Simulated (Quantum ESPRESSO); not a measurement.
# λ and ρ(T) of ZrN (Fm-3m) from pw.x, ph.x and EPW, part 3 of 4

Wanted: λ, Tc and ρ(T) of ZrN (Fm-3m) from Quantum ESPRESSO and EPW.

Quantum ESPRESSO 7.5; DFT PBE, scalar-relativistic, plane waves, PseudoDojo 0.4.1 norm-conserving pseudopotentials.

So far. Step 3 (Ground state): The Fermi level lies at 17.66 eV and the pressure is -0.002 GPa. Step 4 (Phonons on the coarse mesh): The lowest mode off the zone centre lies at 144 cm⁻¹ and the highest of all solved modes at 495 cm⁻¹, so the solved wavevectors are stable. The acoustic modes at the centre lie within 7.0 cm⁻¹ of zero before the sum rule is imposed.

**7. Wannier functions and couplings**

Projections Zr s, d and N p start 9 Wannier functions; states up to 2.5 eV over the Fermi level are frozen, and the projected functions are kept without the localisation step. Hamiltonian, force constants and couplings go to real space.

The input, epw1.in:

```
--
&inputepw
   prefix = 'x'
   outdir = './tmp'
   dvscf_dir = './save'
   elph = .true.
   etf_mem = 1
   nbndsub = 9
   bands_skipped = 'exclude_bands = 1-5'
   use_ws = .true.
   vme = 'wannier'
   asr_typ = 'crystal'
   nk1 = 9
   nk2 = 9
   nk3 = 9
   nq1 = 3
   nq2 = 3
   nq3 = 3
   amass(1) = 91.224
   amass(2) = 14.007
   epwwrite = .true.
   epwread = .false.
   wannierize = .true.
   num_iter = 0
   dis_win_max = 57.66
   dis_froz_max = 20.161
   proj(1) = 'Zr:s;d'
   proj(2) = 'N:p'
   wdata(1) = 'dis_num_iter = 600'
   wdata(2) = 'guiding_centres = .true.'
   wdata(3) = 'num_print_cycles = 50'
   wdata(4) = 'dis_mix_ratio = 0.7'
   band_plot = .true.
   filkf = 'path.dat'
   filqf = 'path.dat'
   fsthick = 100.0
   efermi_read = .true.
   fermi_energy = 17.6609
/
```

Launch:

```sh
$ OMP_NUM_THREADS=1 mpirun -n 8 epw.x -nk 8 -in epw1.in > epw1.out
```

The program printed:

```text
[the first part of the log is left out]
     Number of WS vectors for phonons       81
     Number of WS vectors for electron-phonon       81
     Maximum number of cores for efficient parallelization      162
     Inside velocity step 1
     Velocity matrix elements calculated
     Writing Hamiltonian, Dynamical matrix and EP vertex in Wann rep to file
     ===================================================================
     Memory usage:  VmHWM =       544Mb
                   VmPeak =      1018Mb
     ===================================================================
     Using q-mesh file: path.dat
     WARNING: q-point weigths do not add up to 1 [loadqmesh_serial]
     Size of q point mesh for interpolation:         38
     Using k-mesh file: path.dat
     WARNING: k-point weigths do not add up to 1 [loadkmesh_para]
     Size of k point mesh for interpolation:         38
     Fermi energy coarse grid =  17.660902 eV
     ===================================================================
     Fermi energy is read from the input file: Ef =  17.660900 eV
     ===================================================================
     Skipping    5 occupied bands:
     The Fermi level will be determined with   7.00000 electrons
              ibndmin =     1  ebndmin =    10.018 eV
              ibndmax =     9  ebndmax =    32.779 eV
     Number of ep-matrix elements per pool :         2430 ~=   18.98 Kb (@ 8 bytes/ DP)
     We only need to compute       38 q-points
     ===================================================================
     Memory usage:  VmHWM =       544Mb
                   VmPeak =      1018Mb
     ===================================================================
```

Wall time 10 min (8 MPI ranks of Arm Neoverse V2, shared host).

Numbers from this step:

- r.m.s. error of the interpolated bands from 2 eV under to 1 eV over the Fermi level: 6.5 meV
- largest error in that range: 20.3 meV
- lowest interpolated frequency on the path: 0 cm⁻¹

Electronic bands along the path, in eV, zero at the Fermi level; # counts the bands kept:

| point | #1 | #2 | #3 | #4 | #5 | #6 | #7 |
| --- | --- | --- | --- | --- | --- | --- | --- |
| K | -5.48 | -4.75 | -4.44 | -0.70 | 3.37 | 3.63 | 5.10 |
| 0.46 of the way | -6.35 | -5.21 | -4.40 | 1.03 | 1.09 | 2.85 | 3.42 |
| Γ | -2.64 | -2.64 | -2.64 | -0.39 | -0.39 | -0.39 | 1.57 |
| halfway | -5.60 | -4.57 | -4.57 | 0.63 | 1.07 | 1.07 | 4.67 |
| L | -7.63 | -5.66 | -5.66 | 2.98 | 3.04 | 3.04 | 4.75 |
| halfway | -6.62 | -5.16 | -5.13 | 1.44 | 1.88 | 3.62 | 5.60 |
| W | -5.41 | -4.74 | -4.74 | 1.02 | 1.02 | 4.48 | 4.56 |
| halfway | -4.67 | -4.40 | -4.39 | -1.43 | 3.38 | 4.21 | 4.48 |
| X | -4.58 | -3.45 | -3.16 | -3.16 | 3.34 | 4.47 | 4.47 |

The same for Wannier interpolation:

| point | #1 | #2 | #3 | #4 | #5 | #6 | #7 |
| --- | --- | --- | --- | --- | --- | --- | --- |
| K | -5.48 | -4.75 | -4.44 | -0.70 | 3.48 | 3.70 | 6.26 |
| Γ | -2.64 | -2.64 | -2.64 | -0.39 | -0.39 | -0.39 | 1.57 |
| L | -7.64 | -5.66 | -5.66 | 2.96 | 3.00 | 3.00 | 7.98 |
| W | -5.41 | -4.74 | -4.74 | 1.01 | 1.01 | 4.50 | 5.73 |
| X | -4.58 | -3.46 | -3.15 | -3.15 | 4.29 | 4.46 | 4.46 |

The first set of electronic bands as a text plot (rows in eV, shown from -7.6 to 8.0 only):

```
    7.7 |    ****                        ********
    7.0 |  **   **                      *      ****
    6.4 | *      ***                  **           ***
    5.7 |*          *               *****     *****   ******
    5.1 |**         ***            *     *****     ***      *****
    4.4 |  *****     **          ***                *************
    3.8 |*      *      *        ***              ***         ***
    3.1 |****   ****   **********        ********           *   *
    2.5 |  *****  ***** **    **        *** *****         **
    1.8 |    ****   *  *******      *****      *****     *
    1.2 |  **   **   **            ***           ********
    0.5 |         ***  *        ****
   -0.1 | *          ************                        *
   -0.8 |*                                                **
   -1.4 |                                                   *
   -2.1 |                                                    **
   -2.7 |               ******                                 *
   -3.4 |            *****    ***                              **
   -4.0 |         ******        ***                          ***
   -4.7 |**************          *****             **************
   -5.3 |* *******  *              *  *************   ****
   -6.0 | *       **                **             ***
   -6.7 |  *******                    **         **
   -7.3 |                               *********
         K                 Γ               L            W       X
```

The phonon branches at the labelled points (cm⁻¹):

| point | branch 1 | branch 2 | branch 3 | branch 4 | branch 5 | branch 6 |
| --- | --- | --- | --- | --- | --- | --- |
| K | 167 | 186 | 212 | 442 | 468 | 487 |
| 0.46 of the way | 138 | 187 | 199 | 462 | 480 | 496 |
| Γ | 0 | 0 | 0 | 472 | 472 | 472 |
| halfway | 126 | 126 | 206 | 469 | 483 | 483 |
| L | 152 | 152 | 237 | 482 | 500 | 500 |
| halfway | 161 | 182 | 220 | 464 | 474 | 498 |
| W | 162 | 204 | 204 | 448 | 448 | 495 |
| halfway | 167 | 184 | 208 | 440 | 460 | 480 |
| X | 170 | 170 | 203 | 439 | 466 | 466 |

The phonon branches as a text plot (rows in cm⁻¹):

```
    491 |**************            *************************
    470 |******* ************************   ********        *****
    449 |********                                  **************
    429 |
    408 |
    387 |
    366 |
    345 |
    324 |
    303 |
    282 |
    261 |
    240 |                               *******
    219 |*****                      ****       *****
    199 | **********               *               **************
    178 |*       ****            **            ****         *****
    157 |*******    ***         *       *********************
    136 |       **** ***           *****
    115 |           *         ** **
     94 |            *****      *
     73 |              ***
     52 |               ***  ***
     31 |                 *  *
     10 |                  **
         K                 Γ               L            W       X
```

Near the Fermi level the interpolated bands miss those of pw.x by 6 meV r.m.s. and 20 meV at most, each level matched to the nearest interpolated one; the r.m.s. value is under the 60 meV set for going on.

**8. Coupling and Tc: fine k 16×16×16, q 8×8×8, width 0.15 eV, window 0.61 eV**

The couplings are interpolated to a fine mesh near the Fermi level; their sum gives α²F and λ, and the linearised gap equation gives Tc.

The input, a2f-1.in:

```
--
&inputepw
   prefix = 'x'
   outdir = './tmp'
   dvscf_dir = './save'
   elph = .true.
   etf_mem = 1
   nbndsub = 9
   bands_skipped = 'exclude_bands = 1-5'
   use_ws = .true.
   vme = 'wannier'
   asr_typ = 'crystal'
   nk1 = 9
   nk2 = 9
   nk3 = 9
   nq1 = 3
   nq2 = 3
   nq3 = 3
   amass(1) = 91.224
   amass(2) = 14.007
   epwwrite = .false.
   epwread = .true.
   wannierize = .false.
   nkf1 = 16
   nkf2 = 16
   nkf3 = 16
   nqf1 = 8
   nqf2 = 8
   nqf3 = 8
   mp_mesh_k = .true.
   ephwrite = .true.
   eliashberg = .true.
   liso = .true.
   limag = .true.
   tc_linear = .true.
   tc_linear_solver = 'lapack'
   fsthick = 0.61
   degaussw = 0.15
   degaussq = 0.5
   nqstep = 500
   muc = 0.13
   wscut = 0.3
   nsiter = 500
   nstemp = 7
   temps = 0.5 1.0 2.0 4.0 8.0 16.0 32.0
/
```

Launch:

```sh
$ OMP_NUM_THREADS=1 mpirun -n 8 epw.x -nk 8 -in a2f-1.in > a2f-1.out
```

The program printed:

```text
[the first part of the log is left out]
            Electron smearing (eV) =    0.150000000000000D+00
                 Fermi window (eV) =    0.610000000000000D+00
     Finish writing .ephmat files
     ===================================================================
     Memory usage:  VmHWM =        70Mb
                   VmPeak =       548Mb
     ===================================================================
     Finish writing dos file x.dos
     Finish writing phdos files x.phdos and x.phdos_proj
     ===================================================================
     Solve isotropic Eliashberg equations
     ===================================================================
     Finish reading freq file
                  Fermi level (eV) =     1.7664905141E+01
     DOS(states/spin/eV/Unit Cell) =     3.7673628721E-01
            Electron smearing (eV) =     1.5000000000E-01
                 Fermi window (eV) =     6.1000000000E-01
     Nr irreducible k-points within the Fermi shell =        50 out of       145
           3 bands within the Fermi window
     Finish reading egnv file
     Max nr of q-points =       202
     Finish reading ikmap files
     Start reading .ephmat files
     Finish reading .ephmat files
     a2f file is not found to estimate initial gap: calculating a2f files
     Finish reading a2f file
     Electron-phonon coupling strength =    0.6879510
     Estimated Tc using McMillan expression =   9.2428 K for muc =   0.1300
     Estimated Tc using Allen-Dynes modified McMillan expression =   9.5521 K
     Estimated Tc using SISSO machine learning model =   9.2550 K
     Estimated w_log =  31.4446 meV
     Estimated BCS superconducting gap using McMillan Tc =   1.4018 meV
     WARNING WARNING WARNING
     The code may crash since tempsmax =   32.000 K is larger than McMillan Tc =     9.243 K
     Start: Solving (isotropic) linearized Eliashberg equation with solver = lapack
     For the first Temp.    0.50  K
       Total number of frequency points nsiw(     1) =   1108
       Cutoff frequency wscut =     0.3001
     Superconducting transition temp. Tc is the one which has Max. eigenvalue close to 1
      -----------------------------------------------------------------
             Temp.       Max.         nsiw     wscut    Nr. of iters
             (K)       eigenvalue    (itemp)   (eV)      to Converge
      -----------------------------------------------------------------
             0.50      2.6968142     1108      0.3001        1
             1.00      2.3160533      554      0.3002        1
             2.00      1.9371964      277      0.3005        1
             4.00      1.5612137      139      0.3021        1
             8.00      1.1892335       69      0.3010        1
            16.00      0.8239217       35      0.3075        1
            32.00      0.4702915       17      0.3032        1
      -----------------------------------------------------------------
     Finish: Solving (isotropic) linearized Eliashberg equation
```

The job ended after 74 s (8 MPI ranks; 9.8 min of CPU time).

This step gave:

```
coupling constant λ                  : 0.6880
log mean phonon energy ħω_log        : 31.44 meV
density of states at the Fermi level : 0.3767 states/eV a spin and cell
Fermi level on the fine mesh         : 17.66 eV
```

The a2F has structure finer than the step of the table below, so its rows give means over 2 meV, whole bins alone (the curve runs from 0.137 to 68.0 meV). Peaks (meV: height): 19.8: 0.931, 24.2: 0.846, 58.7: 1.68, 60.9: 1.17.

The a2F by phonon energy; means over each step:

phonon energy (meV), a2F and a bar:
```
        6       0.00 
        8       0.00 
       10       0.00 
       12       0.01 
       14       0.01 
       16       0.10 ##
       18       0.19 ####
       20       0.61 #############
       22       0.28 ######
       24       0.57 ############
       26       0.40 ########
       28       0.25 #####
       30       0.03 #
       32       0.00 
       34       0.00 
       36       0.00 
       38       0.00 
       40       0.00 
       42       0.00 
       44       0.00 
       46       0.00 
       48       0.00 
       50       0.00 
       52       0.00 
       54       0.10 ##
       56       0.48 ##########
       58       1.42 ##############################
       60       1.11 #######################
       62       0.55 ############
       64       0.00 
       66       0.00
```

λ = 0.688 and ħω_log = 31.4 meV. The eigenvalue passes 1 near 11 K.

**9. Resistivity: fine k 20×20×20, q 10×10×10, adaptive width, window 0.32 eV**

The Boltzmann equation is solved by iteration on a fine mesh; only states within the window around the Fermi level enter.

The input, bte-1.in:

```
--
&inputepw
   prefix = 'x'
   outdir = './tmp'
   dvscf_dir = './save'
   elph = .true.
   etf_mem = 1
   nbndsub = 9
   bands_skipped = 'exclude_bands = 1-5'
   use_ws = .true.
   vme = 'wannier'
   asr_typ = 'crystal'
   nk1 = 9
   nk2 = 9
   nk3 = 9
   nq1 = 3
   nq2 = 3
   nq3 = 3
   amass(1) = 91.224
   amass(2) = 14.007
   epwwrite = .false.
   epwread = .true.
   wannierize = .false.
   nkf1 = 20
   nkf2 = 20
   nkf3 = 20
   nqf1 = 10
   nqf2 = 10
   nqf3 = 10
   mp_mesh_k = .true.
   scattering = .true.
   iterative_bte = .true.
   epmatkqread = .false.
   assume_metal = .true.
   int_mob = .false.
   carrier = .false.
   ngaussw = -99
   mob_maxiter = 200
   broyden_beta = 0.7
   fsthick = 0.32
   degaussw = 0.0
   nstemp = 6
   temps = 150 200 273 300 400 500
   restart = .false.
   selecqread = .false.
/
```

Launch:

```sh
$ OMP_NUM_THREADS=1 mpirun -n 8 epw.x -nk 8 -in bte-1.in > bte-1.out
```

The program printed:

```text
[the first part of the log is left out]
     =============================================================================================
     Start solving iterative Boltzmann Transport Equation
     =============================================================================================
     Iteration number:         1
     =============================================================================================
       Temp     Fermi        DOS        Population SR                 Conductivity
        [K]      [eV]    [states/Ry] [carriers per cell]               [Ohm.cm]^-1
     =============================================================================================
      150.000  17.7203   0.15176E+01   0.00000E+00    0.139725E+06   -0.514517E-12   -0.404857E-12
                                       0.85487E-14   -0.249463E-12    0.139725E+06   -0.133868E-11
                                       0.69058E-14   -0.319104E-12    0.583136E-12    0.139725E+06
      200.000  17.7180   0.11548E+01  -0.17764E-14    0.116360E+06   -0.366399E-12   -0.388998E-12
                                       0.88818E-15    0.109140E-12    0.116360E+06   -0.157766E-11
                                       0.32344E-15    0.117724E-12   -0.126567E-11    0.116360E+06
      273.000  17.7144   0.10206E+02   0.00000E+00    0.907654E+05    0.124731E-12   -0.615204E-13
                                       0.26645E-14   -0.116936E-12    0.907654E+05   -0.299522E-12
                                       0.17099E-14   -0.693161E-13    0.748026E-13    0.907654E+05
      300.000  17.7130   0.66506E+01   0.00000E+00    0.830366E+05    0.000000E+00   -0.131712E-12
                                      -0.17764E-14   -0.155914E-13    0.830366E+05   -0.408570E-12
                                      -0.11487E-14    0.133343E-12   -0.307461E-14    0.830366E+05
      400.000  17.7076   0.24115E+01   0.00000E+00    0.610319E+05    0.000000E+00    0.552193E-13
                                       0.22204E-15   -0.662636E-13    0.610319E+05   -0.622339E-12
                                      -0.12855E-14    0.552193E-13   -0.197390E-12    0.610319E+05
      500.000  17.7022   0.24745E+01   0.22204E-15    0.470939E+05    0.545700E-13    0.101843E-12
                                      -0.11102E-14    0.311829E-13    0.470939E+05   -0.370733E-13
                                      -0.93655E-15    0.316811E-13   -0.681963E-13    0.470939E+05
                                                      0.139725E+06    Max error
     [...]
     Iteration number:        16
     =============================================================================================
       Temp     Fermi        DOS        Population SR                 Conductivity
        [K]      [eV]    [states/Ry] [carriers per cell]               [Ohm.cm]^-1
     =============================================================================================
      150.000  17.7203   0.15176E+01  -0.18874E-14    0.148592E+06    0.155914E-13    0.551129E-13
                                       0.52180E-14   -0.179302E-12    0.148592E+06   -0.127260E-11
                                       0.24370E-15   -0.618229E-13   -0.157664E-12    0.148592E+06
      200.000  17.7180   0.11548E+01   0.00000E+00    0.124080E+06    0.116936E-12   -0.194085E-12
                                       0.17764E-14    0.000000E+00    0.124080E+06   -0.305122E-11
                                      -0.76153E-14   -0.240859E-12   -0.266130E-11    0.124080E+06
      273.000  17.7144   0.10206E+02   0.88818E-15    0.969810E+05   -0.116936E-12   -0.123870E-12
                                       0.00000E+00    0.132527E-12    0.969810E+05   -0.169509E-11
                                       0.17093E-14    0.554315E-13   -0.119606E-11    0.969810E+05
      300.000  17.7130   0.66506E+01   0.00000E+00    0.887487E+05    0.701615E-13   -0.615355E-13
                                       0.26645E-14   -0.467743E-13    0.887487E+05    0.105822E-12
                                       0.54566E-14    0.133357E-12   -0.268272E-12    0.887487E+05
      400.000  17.7076   0.24115E+01   0.44409E-15    0.652555E+05    0.779572E-14   -0.695020E-13
                                       0.88818E-15   -0.584679E-13    0.652555E+05    0.512667E-14
                                       0.68483E-15   -0.539105E-13    0.262455E-12    0.652555E+05
      500.000  17.7022   0.24745E+01  -0.13878E-16    0.503404E+05   -0.545700E-13    0.160971E-13
                                      -0.99920E-15    0.389786E-13    0.503404E+05    0.138265E-12
                                       0.49260E-15    0.830139E-14   -0.799654E-13    0.503404E+05
                                                      0.907108E-06    Max error
```

Wall time 2.2 min (8 MPI ranks); 18 min of CPU time.

Numbers from this step:

* iterations: 16
* resistivity at 300 K: 11.27 μΩ cm

Resistivity, by row:

| T (K) | rho_xx (μΩ cm) | rho_yy | rho_zz | relaxation-time approximation, mean of the axes (μΩ cm) |
| --- | --- | --- | --- | --- |
| 150 | 6.73 | 6.73 | 6.73 | 5.401 |
| 200 | 8.059 | 8.059 | 8.059 | 6.449 |
| 273 | 10.31 | 10.31 | 10.31 | 8.241 |
| 300 | 11.27 | 11.27 | 11.27 | 9.006 |
| 400 | 15.32 | 15.32 | 15.32 | 12.26 |
| 500 | 19.86 | 19.86 | 19.86 | 15.92 |

ρ(300 K) = 11.3 μΩ cm; the relaxation-time start gave 9.01. One mesh does not show convergence. The largest adaptive width printed is 0.44 eV, against a window of 0.32 eV outside which no state is counted.

[end of part 3 of 4]

[The logs of pw.x and epw.x are selected lines.]

[Logs are printed without paths, hosts, clocks, repeated set-up lines and the standing remarks that a program may print on its own settings, such as how far it seeks lower states.]

[Hosts, paths, dates, database ids (printed as entryN), source tags and the programs' standing remarks are cut or masked in the printed files.]
